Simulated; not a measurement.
# The vacancy V_Se in ZnSe (F-43m) at charge 0

Aim: the structure, spin and electronic states of V_Se in ZnSe (F-43m) with charge 0. The model is a cell of 54 host atoms with 1 Se taken out.

Calculated with an electronic-structure code; plane-wave PAW DFT, r2SCAN and PBEsol; relaxation and single points of a defect supercell.

**1. Starting point**

The cell holds 53 atoms: 27 Zn and 26 Se. Cell: a = 12.017 Å, b = 12.017 Å, c = 12.017 Å, α = 60.0°, β = 60.0°, γ = 60.0°. It derives from ZnSe (space group F-43m). Nearest the centre at fractional (0.417, 0.417, 0.417): Zn44 at 2.45 Å, Zn28 at 2.45 Å, Zn32 at 2.45 Å, Zn27 at 2.45 Å, Se33 at 4.01 Å, Se45 at 4.01 Å, Se29 at 4.01 Å, Se16 at 4.01 Å.

Known beforehand: the electronic dielectric constant, 7.48, and the static one, 10.54, computed on the host (DFPT, PBEsol, on the r2SCAN cell), and a cell off the functional's own equilibrium shifts the ionic part.

The cell's shortest repeat is 12.0 Å.

**2. Geometry, r2SCAN**

Random displacements of about 0.05 Å break the site symmetry at the start, so that the relaxation can reach a distorted minimum if there is one. Forces are taken at one point at (¼, ¼, ¼).

q0.relax/input.yaml

```yaml
crystal:
  lattice:
    - [0.0, 8.4973275, 8.4973275]
    - [8.4973275, 0.0, 8.4973275]
    - [8.4973275, 8.4973275, 0.0]
  atoms:
    - { symbol: Zn, position: [0.0, 0.0, 0.0] }
    - { symbol: Se, position: [0.08333333, 0.08333333, 0.08333333] }
    - { symbol: Zn, position: [0.0, 0.0, 0.33333333] }
    - { symbol: Se, position: [0.08333333, 0.08333333, 0.41666667] }
    - { symbol: Zn, position: [0.0, 0.0, 0.66666667] }
    - { symbol: Se, position: [0.08333333, 0.08333333, 0.75] }
    - { symbol: Zn, position: [0.0, 0.33333333, 0.0] }
    - { symbol: Se, position: [0.08333333, 0.41666667, 0.08333333] }
    - { symbol: Zn, position: [0.0, 0.33333333, 0.33333333] }
    - { symbol: Se, position: [0.08333333, 0.41666667, 0.41666667] }
    - { symbol: Zn, position: [0.0, 0.33333333, 0.66666667] }
    - { symbol: Se, position: [0.08333333, 0.41666667, 0.75] }
    - { symbol: Zn, position: [0.0, 0.66666667, 0.0] }
    - { symbol: Se, position: [0.08333333, 0.75, 0.08333333] }
    - { symbol: Zn, position: [0.0, 0.66666667, 0.33333333] }
    - { symbol: Se, position: [0.08333333, 0.75, 0.41666667] }
    - { symbol: Zn, position: [0.0, 0.66666667, 0.66666667] }
    - { symbol: Se, position: [0.08333333, 0.75, 0.75] }
    - { symbol: Zn, position: [0.33333333, 0.0, 0.0] }
    - { symbol: Se, position: [0.41666667, 0.08333333, 0.08333333] }
    - { symbol: Zn, position: [0.33333333, 0.0, 0.33333333] }
    - { symbol: Se, position: [0.41666667, 0.08333333, 0.41666667] }
    - { symbol: Zn, position: [0.33333333, 0.0, 0.66666667] }
    - { symbol: Se, position: [0.41666667, 0.08333333, 0.75] }
    - { symbol: Zn, position: [0.33333333, 0.33333333, 0.0] }
    - { symbol: Se, position: [0.41666667, 0.41666667, 0.08333333] }
    - { symbol: Zn, position: [0.33333333, 0.33333333, 0.33333333] }
    - { symbol: Zn, position: [0.33333333, 0.33333333, 0.66666667] }
    - { symbol: Se, position: [0.41666667, 0.41666667, 0.75] }
    - { symbol: Zn, position: [0.33333333, 0.66666667, 0.0] }
    - { symbol: Se, position: [0.41666667, 0.75, 0.08333333] }
    - { symbol: Zn, position: [0.33333333, 0.66666667, 0.33333333] }
    - { symbol: Se, position: [0.41666667, 0.75, 0.41666667] }
    - { symbol: Zn, position: [0.33333333, 0.66666667, 0.66666667] }
    - { symbol: Se, position: [0.41666667, 0.75, 0.75] }
    - { symbol: Zn, position: [0.66666667, 0.0, 0.0] }
    - { symbol: Se, position: [0.75, 0.08333333, 0.08333333] }
    - { symbol: Zn, position: [0.66666667, 0.0, 0.33333333] }
    - { symbol: Se, position: [0.75, 0.08333333, 0.41666667] }
    - { symbol: Zn, position: [0.66666667, 0.0, 0.66666667] }
    - { symbol: Se, position: [0.75, 0.08333333, 0.75] }
    - { symbol: Zn, position: [0.66666667, 0.33333333, 0.0] }
    - { symbol: Se, position: [0.75, 0.41666667, 0.08333333] }
    - { symbol: Zn, position: [0.66666667, 0.33333333, 0.33333333] }
    - { symbol: Se, position: [0.75, 0.41666667, 0.41666667] }
    - { symbol: Zn, position: [0.66666667, 0.33333333, 0.66666667] }
    - { symbol: Se, position: [0.75, 0.41666667, 0.75] }
    - { symbol: Zn, position: [0.66666667, 0.66666667, 0.0] }
    - { symbol: Se, position: [0.75, 0.75, 0.08333333] }
    - { symbol: Zn, position: [0.66666667, 0.66666667, 0.33333333] }
    - { symbol: Se, position: [0.75, 0.75, 0.41666667] }
    - { symbol: Zn, position: [0.66666667, 0.66666667, 0.66666667] }
    - { symbol: Se, position: [0.75, 0.75, 0.75] }
  host:
    repeats: [3, 3, 3]
    atoms:
      - { symbol: Zn, position: [0.0, 0.0, 0.0] }
      - { symbol: Se, position: [0.25, 0.25, 0.25] }
basis:
  ecutwfc: 500
  xc_grid: 2
hamiltonian:
  xc: r2scan
  pseudopotentials: { kind: paw, paw: { folder: soft_1 } }
kpoints:
  mp_grid: { grid: [1, 1, 1], shift: [0.25, 0.25, 0.25] }
scf:
  occupations: { method: fixed }
  max_iter: 100
output:
  forces: true
  charged_corrections:
    epsilon: 7.48
    static_epsilon: 10.54
    defect_position: [0.416667, 0.416667, 0.416667]
relax:
  f_tol: 0.02
  max_steps: 80
  random_displacement: { amplitude: 0.05, seed: 5557 }
checkpoint:
  write: "../q0.relax.run"
  compress: false
  write_wavefunctions: true
  write_every: 100000
```

Launch:

```
$ dft run input.yaml --threads 6 --pin off --max-ram 37683MiB --backend cuda --events-out ev --progress --plain --runs-dir out
```

Numbers of over 12 decimals in the logs are rounded to 6 here.

The program printed:

```text
[... repeated set-up lines and file paths are left out, and long positions are rounded to six places ...]
Engine: dft, x86_64-unknown-linux-gnu
Pseudopotentials: kind: paw
Pseudopotential: Zn, paw, valence charge 12, recommended cutoff 500 eV (meta_gga), soft_1/Zn.paw
Pseudopotential: Se, paw, valence charge 16, recommended cutoff 500 eV (meta_gga), soft_1/Se.paw
Functional definition: r2SCAN
  parameter k0 = 0.174
  parameter k1 = 0.065
  parameter a1 = 4.9479
  exchange = r2scan_x(k0 = k0, k1 = k1, a1 = a1)
  correlation = r2scan_c
device memory: the entry about to start is reckoned to put 6.6 GiB on a device that reports 78.6 GiB free
GPU FFT provider: cuFFT
GPU libraries: cuBLAS 13.8.2, cuFFT 12.4.0, cuSOLVER 12.3.4
Crystal: 53 atoms, lattice volume = 1227.092 Å³
Basis set: ecut = 500 eV, 30923 PW (Γ), exchange–correlation on 180×180×180 points (8 copies of the dense FFT grid, shifted against one another)
Bands: 444, of which v1, the nominal top of the filled ones, is band 370 counted from 1 (369 counted from 0)
Symmetry: 1 space group operations
k-points: 1
Non-local potential: Zn, projectors of the file, l = 0: 2, l = 1: 2, l = 2: 3, l = 3: 1
Non-local potential: Se, projectors of the file, l = 0: 2, l = 1: 2, l = 2: 3, l = 3: 1
PAW form: soft (Blöchl's): semilocal exchange-correlation on the pseudo side does not see the compensation charge
PAW frozen core: Zn, regenerated for the run's functional (the file was generated under x = pbe(κ = 0.804, μ = 0.219515), c = pbe(β = 0.066725))
PAW frozen core: Se, regenerated for the run's functional (the file was generated under x = pbe(κ = 0.804, μ = 0.219515), c = pbe(β = 0.066725))
PAW one-centre angular grid: Zn, 590 points (default); XC on 160 Gauss nodes
PAW one-centre angular grid: Se, 590 points (default); XC on 160 Gauss nodes
Initial density: superposition of atomic densities (chi_scale 0.1, normalization cell, long waves kept (reshape's long-wave potential 0.20 eV rms))
Initial wavefunctions: pseudopotential atomic-orbital guess
GPU buffer pool allocated for 729000 grid points (all kernels)
GPU transforms: local potential and band sums: pruned to the plane-wave sphere, on 90×90×90
Functional: x = r2scan, c = r2scan; τ floored in thin density (d = 2e-4 eV/Å³)
SCF iter   1: F=—  HF=-232271.987027 eV  |F-HF|=—  |Δ(HF+E_count)|=         —  Δρ=7.17e-2  dr2=3.59e1  dr2_τ=1.64e-1  ethr=3.10e-3  ⟨swp⟩=4.0  Hψ=1485  notcnv=0  defer=71
preconditioner: auto → Resta (q_TF=auto, 2.508 Å⁻¹)  ε∞=4.4  [insulator: Δε(μ)=1.897 eV  Ē_g=12.676 eV  n_scr=330 (ndim 8)  ℏωp=23.2 eV  f_vac=0.067  ε∞_Penn≈4.4]
SCF iter   2: F=—  HF=-232264.121143 eV  |F-HF|=—  |Δ(HF+E_count)|=    7.87e0  Δρ=1.91e-2  dr2=3.20e0  dr2_τ=6.48e-2  ethr=3.10e-3  ⟨swp⟩=2.0  Hψ=713  notcnv=0  defer=71
SCF iter   3: F=—  HF=-232263.327331 eV  |F-HF|=—  |Δ(HF+E_count)|=   7.94e-1  Δρ=1.37e-2  dr2=1.59e0  dr2_τ=1.03e-2  ethr=4.33e-4  ⟨swp⟩=2.0  Hψ=594  notcnv=0  defer=71
SCF iter   4: F=—  HF=-232263.333082 eV  |F-HF|=—  |Δ(HF+E_count)|=   5.75e-3  Δρ=4.66e-3  dr2=1.89e-1  dr2_τ=1.48e-3  ethr=2.15e-4  ⟨swp⟩=3.0  Hψ=714  notcnv=0  defer=72
SCF iter   5: F=—  HF=-232263.392328 eV  |F-HF|=—  |Δ(HF+E_count)|=   5.92e-2  Δρ=1.33e-3  dr2=1.73e-2  dr2_τ=2.25e-4  ethr=2.55e-5  ⟨swp⟩=3.0  Hψ=593  notcnv=0  defer=72
SCF iter   6: F=—  HF=-232263.392305 eV  |F-HF|=—  |Δ(HF+E_count)|=   2.38e-5  Δρ=8.44e-4  dr2=4.81e-3  dr2_τ=4.56e-5  ethr=2.34e-6  ⟨swp⟩=3.0  Hψ=748  notcnv=0  defer=72
SCF iter   7: F=—  HF=-232263.391094 eV  |F-HF|=—  |Δ(HF+E_count)|=   1.21e-3  Δρ=2.71e-4  dr2=8.61e-4  dr2_τ=1.04e-5  ethr=6.50e-7  ⟨swp⟩=2.0  Hψ=710  notcnv=0  defer=72
SCF iter   8: F=—  HF=-232263.391426 eV  |F-HF|=—  |Δ(HF+E_count)|=   3.32e-4  Δρ=1.07e-4  dr2=8.77e-5  dr2_τ=1.18e-6  ethr=1.16e-7  ⟨swp⟩=2.0  Hψ=747  notcnv=0  defer=72
SCF iter   9: F=—  HF=-232263.391420 eV  |F-HF|=—  |Δ(HF+E_count)|=   6.27e-6  Δρ=4.83e-5  dr2=1.51e-5  dr2_τ=1.67e-7  ethr=1.18e-8  ⟨swp⟩=2.0  Hψ=745  notcnv=0  defer=72
SCF iter  10: F=-232263.391427 eV  HF=-232263.391427 eV  |F-HF|=6.78e-8  |Δ(HF+E_count)|=   6.58e-6  Δρ=1.30e-5  dr2=1.38e-6  dr2_τ=2.28e-8  ethr=1.35e-9  ⟨swp⟩=4.0  Hψ=1558  notcnv=0
SCF 1 converged in 10 iterations: F = -232263.391427 eV  dr2 = 1.38e-6
  greatest PAW one-centre occupation: 1.000 electrons in one spin orbital (limit 2), on the Se atom at site 23 (counted from 0), in its partial waves of l = 2
relax step   1: F+E_penalty+E_count = -232263.39142661 eV  Δ(F+E_penalty+E_count) = +0.000e0 eV  max|allowed force component| = 8.215e-1 eV/Å  Δτ_max = 0.0000 Å  (10 SCF iters, dr2 threshold 1.00e-5 eV, accepted)
[... the SCF cycles and remarks between the steps are left out from here to the last step ...]
relax step   2: F+E_penalty+E_count = -232263.99135290 eV  Δ(F+E_penalty+E_count) = -5.999e-1 eV  max|allowed force component| = 2.578e-1 eV/Å  Δτ_max = 0.1949 Å  (7 SCF iters, dr2 threshold 4.22e-5 eV, accepted)
relax step   3: F+E_penalty+E_count = -232264.09672032 eV  Δ(F+E_penalty+E_count) = -1.054e-1 eV  max|allowed force component| = 8.343e-2 eV/Å  Δτ_max = 0.1129 Å  (7 SCF iters, dr2 threshold 4.15e-6 eV, accepted)
relax step   4: F+E_penalty+E_count = -232264.11540332 eV  Δ(F+E_penalty+E_count) = -1.868e-2 eV  max|allowed force component| = 9.599e-2 eV/Å  Δτ_max = 0.0470 Å  (7 SCF iters, dr2 threshold 6.86e-7 eV, accepted)
relax step   5: F+E_penalty+E_count = -232264.14306498 eV  Δ(F+E_penalty+E_count) = -2.766e-2 eV  max|allowed force component| = 2.072e-1 eV/Å  Δτ_max = 0.1607 Å  (8 SCF iters, dr2 threshold 9.65e-7 eV, accepted)
relax step   6: F+E_penalty+E_count = -232264.17423617 eV  Δ(F+E_penalty+E_count) = -3.117e-2 eV  max|allowed force component| = 1.765e-1 eV/Å  Δτ_max = 0.1926 Å  (6 SCF iters, dr2 threshold 4.29e-5 eV, accepted)
relax step   7: F+E_penalty+E_count = -232264.19232787 eV  Δ(F+E_penalty+E_count) = -1.809e-2 eV  max|allowed force component| = 3.794e-2 eV/Å  Δτ_max = 0.1901 Å  (7 SCF iters, dr2 threshold 2.26e-5 eV, accepted)
relax step   8: F+E_penalty+E_count = -232264.17478068 eV  Δ(F+E_penalty+E_count) = +1.755e-2 eV  max|allowed force component| = 1.280e-1 eV/Å  Δτ_max = 0.2000 Å  (10 SCF iters, rejected (line search))
relax step   9: F+E_penalty+E_count = -232264.19732889 eV  Δ(F+E_penalty+E_count) = -5.001e-3 eV  max|allowed force component| = 2.688e-2 eV/Å  Δτ_max = 0.1000 Å  (10 SCF iters, accepted)
SCF iter   1: F=—  HF=-232264.187121 eV  |F-HF|=—  |Δ(HF+E_count)|=         —  Δρ=6.90e-4  dr2=3.96e-3  dr2_τ=8.02e-3  ethr=5.84e-6  ⟨swp⟩=6.0  Hψ=958  notcnv=0  defer=72
SCF iter   2: F=—  HF=-232264.195922 eV  |F-HF|=—  |Δ(HF+E_count)|=   8.80e-3  Δρ=3.43e-4  dr2=5.36e-4  dr2_τ=1.60e-5  ethr=5.36e-7  ⟨swp⟩=3.0  Hψ=737  notcnv=0  defer=72
SCF iter   3: F=—  HF=-232264.196043 eV  |F-HF|=—  |Δ(HF+E_count)|=   1.20e-4  Δρ=1.17e-4  dr2=6.89e-5  dr2_τ=1.74e-6  ethr=7.25e-8  ⟨swp⟩=2.0  Hψ=657  notcnv=0  defer=72
SCF iter   4: F=—  HF=-232264.197951 eV  |F-HF|=—  |Δ(HF+E_count)|=   1.91e-3  Δρ=4.02e-5  dr2=1.47e-5  dr2_τ=1.44e-7  ethr=9.32e-9  ⟨swp⟩=2.0  Hψ=745  notcnv=0  defer=69
SCF iter   5: F=—  HF=-232264.197948 eV  |F-HF|=—  |Δ(HF+E_count)|=   2.45e-6  Δρ=1.75e-5  dr2=4.37e-6  dr2_τ=4.69e-8  ethr=1.99e-9  ⟨swp⟩=2.0  Hψ=730  notcnv=0  defer=69
SCF iter   6: F=—  HF=-232264.197948 eV  |F-HF|=—  |Δ(HF+E_count)|=   1.01e-7  Δρ=6.04e-6  dr2=8.68e-7  dr2_τ=5.57e-9  ethr=5.90e-10  ⟨swp⟩=2.0  Hψ=595  notcnv=0  defer=69
SCF iter   7: F=—  HF=-232264.197948 eV  |F-HF|=—  |Δ(HF+E_count)|=   8.94e-8  Δρ=3.10e-6  dr2=2.11e-7  dr2_τ=1.46e-9  ethr=1.17e-10  ⟨swp⟩=2.0  Hψ=728  notcnv=0  defer=69
SCF iter   8: F=-232264.197948 eV  HF=-232264.197948 eV  |F-HF|=1.72e-9  |Δ(HF+E_count)|=   1.27e-8  Δρ=5.31e-7  dr2=4.48e-9  dr2_τ=5.56e-11  ethr=1.35e-11  ⟨swp⟩=4.0  Hψ=1537  notcnv=0
SCF 10 converged in 8 iterations: F = -232264.197948 eV  dr2 = 4.48e-9
relax step  10: F+E_penalty+E_count = -232264.19794814 eV  Δ(F+E_penalty+E_count) = -6.192e-4 eV  max|allowed force component| = 1.031e-2 eV/Å  Δτ_max = 0.0150 Å  (8 SCF iters, accepted)
NSCF: frozen V_eff on 1 k-points
the band table was solved once a step of the walk had ended and its energy, with any forces and stress, was formed, with the checks that follow a solve (1952 applications of the Hamiltonian). They found nothing against the state; [...]
iter 1 solved again at ethr=1.00e-12 eV; its pass at ethr=3.10e-3 eV (dr2=5.04e-9 eV) is discarded
SCF iter   1: F=—  HF=-232264.197948 eV  |F-HF|=—  |Δ(HF+E_count)|=         —  Δρ=5.32e-7  dr2=4.48e-9  dr2_τ=5.57e-11  ethr=1.00e-12  ⟨swp⟩=2.0  Hψ=1595  notcnv=0
SCF iter   2: F=-232264.197948 eV  HF=-232264.197948 eV  |F-HF|=1.11e-9  |Δ(HF+E_count)|=   2.04e-9  Δρ=3.44e-7  dr2=2.12e-9  dr2_τ=1.29e-11  ethr=1.00e-12  ⟨swp⟩=3.0  Hψ=1184  notcnv=0
SCF 11 converged in 2 iterations: F = -232264.197948 eV  dr2 = 2.12e-9
NSCF: frozen V_eff on 1 k-points
the band table was solved once a step of the walk had ended and its energy, with any forces and stress, was formed, with the checks that follow a solve (1574 applications of the Hamiltonian). They found nothing against the state; [...]
SCF converged after 2 iterations
Free energy (F): -232264.197948 eV
Harris-Foulkes:  -232264.197948 eV  (|F-HF|=1.11e-9)
Internal energy: -232264.197948 eV  (E = F + TS)
E sigma→0 (E₀):  -232264.197948 eV
Fermi energy:    5.923098 eV
--- Per-component energies (eV) ---
  E_band       = -10690.212521
  E_kinetic    = 6824.066074
  E_local      = -129353.341081  (includes V_loc(G=0)·N_el)
  E_nonlocal   = 13117.654679
  E_hartree    = 59709.403759
  E_xc         = -3978.253725
  E_vxc        = -3896.498261  (∫ρ·V_xc dr)
  E_paw        = -107433.411023  (= ΣΔE_a)
  E_vpaw       = -16995.183366  (= ΣTr[D̂ρ^β])
  E_aug_tail   = 0.001866  (compensation charges beyond the density's cutoff)
  E_vtau       = 194.279041  (kinetic-family band-sum trace: ∫τ·v_τ [+ j·A + Jᵃ·Aᵃ] dr)
  E_ewald      = -71099.504082
  E_core_change = -50.814415  (= ΣΔE_core)
  E_smearing   = -0.000000  (= −TS)
  E_closure    = -0.000000  (closes the sum)
  Σ components = -232264.197948   (vs F -232264.197948, Δ=0.00e0)
--- Forces (eV/Å), atoms counted from 1 ---
  atom   1  Zn     0.00028875    -0.00208903    -0.00212647
  atom   2  Se     0.00053058     0.00091914     0.00240016
  [... 9 atoms left out ...]
  atom  12  Se     0.00264808     0.00117593    -0.00108413
  [... 13 atoms left out ...]
  atom  26  Se    -0.00070197     0.00044081     0.00278197
  atom  27  Zn     0.00554478    -0.00136581    -0.00168687
  atom  28  Zn    -0.00488483     0.00156186    -0.00360027
  atom  29  Se     0.00124702     0.00128385     0.00176201
  [... 1 atom left out ...]
  atom  31  Se     0.00233261     0.00083801     0.00216956
  atom  32  Zn    -0.00646816    -0.00719450    -0.00171835
  atom  33  Se     0.00088561     0.00281107    -0.00056303
  [... 10 atoms left out ...]
  atom  44  Zn     0.01030713     0.00517712     0.00413581
  atom  45  Se    -0.00495928     0.00107562    -0.00031327
  [... 8 atoms left out ...]
  max |Σ_I F_I| component: 2.57e-4 eV/Å
--- Band table (eV) ---
  k-point 0: bands = ["-41.6790", "-41.6788", "-41.6767", "-41.6726", [... 436 left out ...] "13.8743", "14.1298", "14.1334", "14.1872"]
--- Relaxed structure (10 steps of the walk, 9 accepted, 0 SCFs on fresh bases) ---
  F+E_penalty+E_count = -232264.19794814 eV   max|allowed force component| = 1.031e-2 eV/Å
  atoms:
    - { symbol: Zn, position: [0.000595, 0.000452, -0.000479] }
    - { symbol: Se, position: [0.083623, 0.083217, 0.082301] }
    [... 9 atoms left out ...]
    - { symbol: Se, position: [0.095491, 0.416917, 0.741935] }
    [... 13 atoms left out ...]
    - { symbol: Se, position: [0.417248, 0.417556, 0.077453] }
    - { symbol: Zn, position: [0.317205, 0.317312, 0.316352] }
    - { symbol: Zn, position: [0.355917, 0.360890, 0.612688] }
    - { symbol: Se, position: [0.417907, 0.418839, 0.743681] }
    [... 1 atom left out ...]
    - { symbol: Se, position: [0.415345, 0.742219, 0.097340] }
    - { symbol: Zn, position: [0.356087, 0.613553, 0.360055] }
    - { symbol: Se, position: [0.417959, 0.744665, 0.417916] }
    [... 10 atoms left out ...]
    - { symbol: Zn, position: [0.628405, 0.352120, 0.351119] }
    - { symbol: Se, position: [0.745316, 0.418927, 0.417931] }
    [... 8 atoms left out ...]
```

Wall time 16 s (1 × NVIDIA H100 80GB HBM3 with 6 threads of AMD EPYC 7R13 (Zen 3), shared host); peak memory 2.3 GiB.

Step by step:

```tsv
step	energy less that of the first step (eV)	largest force component (eV/Å)
1	0.0000	0.8215
2	-0.5999	0.2578
3	-0.7053	0.0834
4	-0.7240	0.0960
5	-0.7516	0.2072
6	-0.7828	0.1765
7	-0.8009	0.0379
8	-0.7834	0.1280
9	-0.8059	0.0269
10	-0.8065	0.0103
```

Relaxation step 8 was tried and not accepted.

The atoms that moved most (Å, from the sites as typed, ahead of the random displacement, the mean shift of all atoms taken out):

```tsv
atom	dx	dy	dz	length
Zn32	-0.223	0.422	-0.264	0.546
Zn28	-0.223	-0.265	0.420	0.544
Zn27	-0.279	-0.280	-0.279	0.484
Zn44	0.312	-0.172	-0.172	0.396
Se31	0.054	0.110	-0.083	0.148
Se24	0.054	-0.083	0.109	0.147
Se16	-0.065	0.100	0.037	0.125
Se12	-0.065	0.037	0.099	0.124
```

The largest force component ends at 0.0103 eV/Å, within the tolerance of 0.02 eV/Å. The energy fell by 0.81 eV, counted from the randomly displaced start.

Neighbours of the ideal centre at the end:

```tsv
atom	distance (Å)
Zn28	1.929
Zn32	1.938
Zn44	2.081
Zn27	2.935
Se24	3.864
Se31	3.875
Se12	3.884
Se16	3.890
Se39	3.905
Se43	3.910
```

[end of part 1 of 2]

[Logs are printed without paths, hosts, clocks, repeated set-up lines and the standing remarks that a program may print on its own settings, such as how far it seeks lower states.]

[Hosts, paths, dates, database ids (printed as entryN), source tags and the programs' standing remarks are cut or masked in the printed files.]

[A defect's name tells the site on which it was built; relaxed atoms can leave that site.]

[For some hosts the program warned that the k-mesh of the response run may be too coarse for force constants and the static dielectric constant; such warnings are not shown here.]
